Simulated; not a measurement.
# fcc Pd(111) / fcc Au(111) interface, two mixed layers, 2x2: specific resistance, part 2 of 2

Aim: the specific resistance of the fcc Pd(111) / fcc Au(111) interface, two mixed layers, 2x2. Experiment: current-perpendicular-to-plane resistances of sputtered multilayers at 4.2 K give 2AR = 0.45 ± 0.15 fΩ m² (J. Bass, CPP magnetoresistance of magnetic multilayers: a critical review, arXiv:1511.07387 (2015), Table 10). Those interfaces are textured, rough and intermixed over some layers.

unnamed code; plane-wave DFT, PBE, PAW files; ballistic transport by layer matching (Landauer), zero bias.

So far, transmission per spin nearest the Fermi level: step 2 (transmission: mixed layers, first draw) 1.99.

## (4) Transmission: mixed layers, second draw, draw 5

A second random filling shows the spread between draws.

This step: plane-wave DFT, PBE, PAW files; ballistic transport by layer matching (Landauer), zero bias.

System of this step: fcc Pd(111) / fcc Au(111) interface, two mixed layers, 2x2. The cell holds 72 atoms: 36 Pd and 36 Au. Its edges and angles: a = 5.634 Å, b = 5.634 Å, c = 41.473 Å, α = 90.0°, β = 90.0°, γ = 120.0°. It derives from Pd and Au. Regions: Pd, 36 atoms (34 Pd and 2 Au); Au, 36 atoms (2 Pd and 34 Au). The structure's axis is c.

Contents of input.yaml:

```yaml
crystal:
  lattice:
    - [5.6342621878, 0.0, 0.0]
    - [-2.8171310939, 4.8794141862, 0.0]
    - [0.0, 0.0, 41.4726796817]
  atoms:
    - { symbol: Pd, position: [0.0, 0.0, 0.0241122591] }
    - { symbol: Pd, position: [0.0, 0.5, 0.0241122591] }
    - { symbol: Pd, position: [0.5, 0.0, 0.0241122591] }
    - { symbol: Pd, position: [0.5, 0.5, 0.0241122591] }
    - { symbol: Pd, position: [0.1666666667, 0.3333333333, 0.0757319003] }
    - { symbol: Pd, position: [0.1666666667, 0.8333333333, 0.0757319003] }
    - { symbol: Pd, position: [0.6666666667, 0.3333333333, 0.0757319003] }
    - { symbol: Pd, position: [0.6666666667, 0.8333333333, 0.0757319003] }
    - { symbol: Pd, position: [0.3333333333, 0.1666666667, 0.1273515415] }
    - { symbol: Pd, position: [0.3333333333, 0.6666666667, 0.1273515415] }
    - { symbol: Pd, position: [0.8333333333, 0.1666666667, 0.1273515415] }
    - { symbol: Pd, position: [0.8333333333, 0.6666666667, 0.1273515415] }
    - { symbol: Pd, position: [0.0, 0.0, 0.1789711826] }
    - { symbol: Pd, position: [0.0, 0.5, 0.1789711826] }
    - { symbol: Pd, position: [0.5, 0.0, 0.1789711826] }
    - { symbol: Pd, position: [0.5, 0.5, 0.1789711826] }
    - { symbol: Pd, position: [0.1666666667, 0.3333333333, 0.2305908238] }
    - { symbol: Pd, position: [0.1666666667, 0.8333333333, 0.2305908238] }
    - { symbol: Pd, position: [0.6666666667, 0.3333333333, 0.2305908238] }
    - { symbol: Pd, position: [0.6666666667, 0.8333333333, 0.2305908238] }
    - { symbol: Pd, position: [0.3333333333, 0.1666666667, 0.282210465] }
    - { symbol: Pd, position: [0.3333333333, 0.6666666667, 0.282210465] }
    - { symbol: Pd, position: [0.8333333333, 0.1666666667, 0.282210465] }
    - { symbol: Pd, position: [0.8333333333, 0.6666666667, 0.282210465] }
    - { symbol: Pd, position: [0.0, 0.0, 0.3338301061] }
    - { symbol: Pd, position: [0.0, 0.5, 0.3338301061] }
    - { symbol: Pd, position: [0.5, 0.0, 0.3338301061] }
    - { symbol: Pd, position: [0.5, 0.5, 0.3338301061] }
    - { symbol: Pd, position: [0.1666666667, 0.3333333333, 0.3854497473] }
    - { symbol: Pd, position: [0.1666666667, 0.8333333333, 0.3854497473] }
    - { symbol: Pd, position: [0.6666666667, 0.3333333333, 0.3854497473] }
    - { symbol: Pd, position: [0.6666666667, 0.8333333333, 0.3854497473] }
    - { symbol: Pd, position: [0.3333333333, 0.1666666667, 0.4370693885] }
    - { symbol: Au, position: [0.3333333333, 0.6666666667, 0.4370693885] }
    - { symbol: Au, position: [0.8333333333, 0.1666666667, 0.4370693885] }
    - { symbol: Pd, position: [0.8333333333, 0.6666666667, 0.4370693885] }
    - { symbol: Pd, position: [0.0, 0.0, 0.492624944] }
    - { symbol: Au, position: [0.0, 0.5, 0.492624944] }
    - { symbol: Au, position: [0.5, 0.0, 0.492624944] }
    - { symbol: Pd, position: [0.5, 0.5, 0.492624944] }
    - { symbol: Au, position: [0.1666666667, 0.3333333333, 0.552116414] }
    - { symbol: Au, position: [0.1666666667, 0.8333333333, 0.552116414] }
    - { symbol: Au, position: [0.6666666667, 0.3333333333, 0.552116414] }
    - { symbol: Au, position: [0.6666666667, 0.8333333333, 0.552116414] }
    - { symbol: Au, position: [0.3333333333, 0.1666666667, 0.6116078839] }
    - { symbol: Au, position: [0.3333333333, 0.6666666667, 0.6116078839] }
    - { symbol: Au, position: [0.8333333333, 0.1666666667, 0.6116078839] }
    - { symbol: Au, position: [0.8333333333, 0.6666666667, 0.6116078839] }
    - { symbol: Au, position: [0.0, 0.0, 0.6710993539] }
    - { symbol: Au, position: [0.0, 0.5, 0.6710993539] }
    - { symbol: Au, position: [0.5, 0.0, 0.6710993539] }
    - { symbol: Au, position: [0.5, 0.5, 0.6710993539] }
    - { symbol: Au, position: [0.1666666667, 0.3333333333, 0.7305908238] }
    - { symbol: Au, position: [0.1666666667, 0.8333333333, 0.7305908238] }
    - { symbol: Au, position: [0.6666666667, 0.3333333333, 0.7305908238] }
    - { symbol: Au, position: [0.6666666667, 0.8333333333, 0.7305908238] }
    - { symbol: Au, position: [0.3333333333, 0.1666666667, 0.7900822938] }
    - { symbol: Au, position: [0.3333333333, 0.6666666667, 0.7900822938] }
    - { symbol: Au, position: [0.8333333333, 0.1666666667, 0.7900822938] }
    - { symbol: Au, position: [0.8333333333, 0.6666666667, 0.7900822938] }
    - { symbol: Au, position: [0.0, 0.0, 0.8495737637] }
    - { symbol: Au, position: [0.0, 0.5, 0.8495737637] }
    - { symbol: Au, position: [0.5, 0.0, 0.8495737637] }
    - { symbol: Au, position: [0.5, 0.5, 0.8495737637] }
    - { symbol: Au, position: [0.1666666667, 0.3333333333, 0.9090652336] }
    - { symbol: Au, position: [0.1666666667, 0.8333333333, 0.9090652336] }
    - { symbol: Au, position: [0.6666666667, 0.3333333333, 0.9090652336] }
    - { symbol: Au, position: [0.6666666667, 0.8333333333, 0.9090652336] }
    - { symbol: Au, position: [0.3333333333, 0.1666666667, 0.9685567036] }
    - { symbol: Au, position: [0.3333333333, 0.6666666667, 0.9685567036] }
    - { symbol: Au, position: [0.8333333333, 0.1666666667, 0.9685567036] }
    - { symbol: Au, position: [0.8333333333, 0.6666666667, 0.9685567036] }
kpoints:
  mp_grid: { grid: [5, 5, 1] }
hamiltonian:
  xc: pbe
scf:
  occupations: { method: fermi_dirac, width: 0.1 }
output:
  transmission:
    leads: [[12, 16], [52, 56]]
    kmesh: [16, 16]
    e_range: [-0.06, 0.06]
    de: 0.04
  write_potential: true
  write_density: true
  volumetric_format: npy
```

On the command line:

```sh
> dft run input.yaml --threads 4 --pin off --max-ram 15360MiB --backend cpu --events-out ev --progress --plain --runs-dir out
```

Numbers of over 12 decimals in the logs are rounded to 6 here.

Output:

```text
[...]
Crystal: 72 atoms, lattice volume = 1140.163 Å³
Basis set: ecut = 420 eV, 22327 PW (Γ)
Bands: 800, of which v1, the nominal top of the filled ones, is band 666 counted from 1 (665 counted from 0)
Symmetry: 4 space group operations
[...]
k-points: 9 of 25 (time reversal used)
[...]
SCF iter   1: F=—  HF=-724397.833617 eV  |F-HF|=—  |Δ(HF+E_count)|=         —  Δρ=1.05e-2  dr2=4.22e1  ethr=1.77e-3  ⟨swp⟩=5.0  Hψ=24919  notcnv=0  defer=599
[...]
SCF iter  12: F=-724397.488771 eV  HF=-724397.488771 eV  |F-HF|=5.70e-8  |Δ(HF+E_count)|=   8.15e-9  Δρ=5.68e-7  dr2=5.86e-8  ethr=7.51e-12  ⟨swp⟩=8.9  Hψ=28554  notcnv=0
SCF 1 converged in 12 iterations: F = -724397.488771 eV  dr2 = 5.86e-8
[...]
transmission: 295 of 2920 steps passed
transmission: 587 of 2920 steps passed
[...]
transmission: 2920 of 2920 steps passed
SCF converged after 12 iterations
Free energy (F): -724397.488771 eV
[...]
Internal energy: -724395.113731 eV  (E = F + TS)
E sigma→0 (E₀):  -724396.301251 eV
Entropy (-TS):   -2.375041 eV (-32.987 meV/atom)
Fermi energy:    20.384383 eV
[...]
--- Band table (eV; the first three rows and the last of 9) ---
  k-point 0: bands = [... 662 lower, 20.4890, 20.4926, 20.5354, 20.5887, 20.5927, 20.5982, 20.6674, 20.6733, ... 130 higher]
  k-point 1: bands = [... 662 lower, 20.3682, 20.3966, 20.4079, 20.4236, 20.4272, 20.4911, 20.5176, 20.5195, ... 130 higher]
  k-point 2: bands = [... 662 lower, 20.3546, 20.3568, 20.3934, 20.3935, 20.4072, 20.4077, 20.4891, 20.5155, ... 130 higher]
  k-point 8: bands = [... 662 lower, 20.3608, 20.3675, 20.3926, 20.3958, 20.3988, 20.4231, 20.4928, 20.5085, ... 130 higher]
--- Transmission ---
  basis      : 241 plane waves across, 40 finite elements along
  points     : 73, standing for a mesh of 16 x 16
[...]
channels       : 7.250000e0 a spin
[...]
channels       : 2.988281e0 a spin
[...]
junction   : crystal 0 to crystal 1, 9.19 to 29.76 Å
    transmission   : 1.986445e0 a spin
[...]
```

The job ended after 25 min (4 threads of Arm Neoverse V1, shared host; peak memory 7.4 GiB).

Numbers from this step:

* free energy: -724397.4888 eV
* energy at zero smearing: -724396.3013 eV
* open channels per spin nearest the Fermi level: 7.25
* step of the lead's potential: 13.6 meV
* step of the upper lead's potential: 8.9 meV

Per spin. The transmission, zone mean by energy, zero at the Fermi level:

| energy (eV) | transmission, zone mean |
| --- | --- |
| -0.0600 | 2.11 |
| -0.0200 | 1.99 |
| 0.0200 | 1.91 |
| 0.0600 | 1.85 |

Over the solved energies the transmission per spin lies between 1.85 and 2.11, out of 6.80 channels of the lead on average (up to 8.11).

## (5) Resistance: mixed layers, second draw

This step: plane-wave DFT, PBE, PAW files; ballistic transport by layer matching (Landauer), zero bias; specific resistance of one interface, 1/T less the mean of the leads' 1/N.

This step gave:

* area resistance: 0.9562 fΩ m²
* T over the leads' mean channel count: 0.4004
* twice the interface resistance (2AR, or 2AR* for magnets): 1.912 fΩ m²

Twice the interface resistance is 1.91 fΩ m² here, against 1.92 in the first run; 40.0 % of the two leads' mean channel count pass, 40.0 % before.

## (6) Results

| Quantity | Value |
| --- | --- |
| 2AR, mixed layers, first draw | 1.92 fΩ m² |
| 2AR, mixed layers, second draw | 1.91 fΩ m² |
| twice the interface resistance (2AR, or 2AR* for magnets), measured | 0.45 fΩ m² at 4.2 K (measured, sputtered multilayers; J. Bass, CPP magnetoresistance of magnetic multilayers: a critical review, arXiv:1511.07387 (2015), Table 10) |

What this shows: One interface gives 2AR = 1.92 fΩ m² (mixed layers, first draw). The two draws give 1.9 and 1.9 fΩ m². Against the measured 0.45 fΩ m², mixed layers, first draw gives 1.92, a ratio of 4.3: a clear miss. A misfit of 4.7 % forced into one lattice distorts both Fermi surfaces, while real films relax by dislocations. Earlier muffin-tin calculations for two mixed layers gave 1.9 fΩ m² (same review, Table 14). The formula assumes diffuse scattering between interfaces; layers sit on ideal sites at each metal's own atomic volume. Spin-orbit coupling is left out, which matters for Au.

[Logs are printed without paths, hosts, clocks, repeated set-up lines and the standing remarks that a program may print on its own settings, such as how far it seeks lower states.]

[Hosts, paths, dates, database ids (printed as entryN), source tags and the programs' standing remarks are cut or masked in the printed files.]
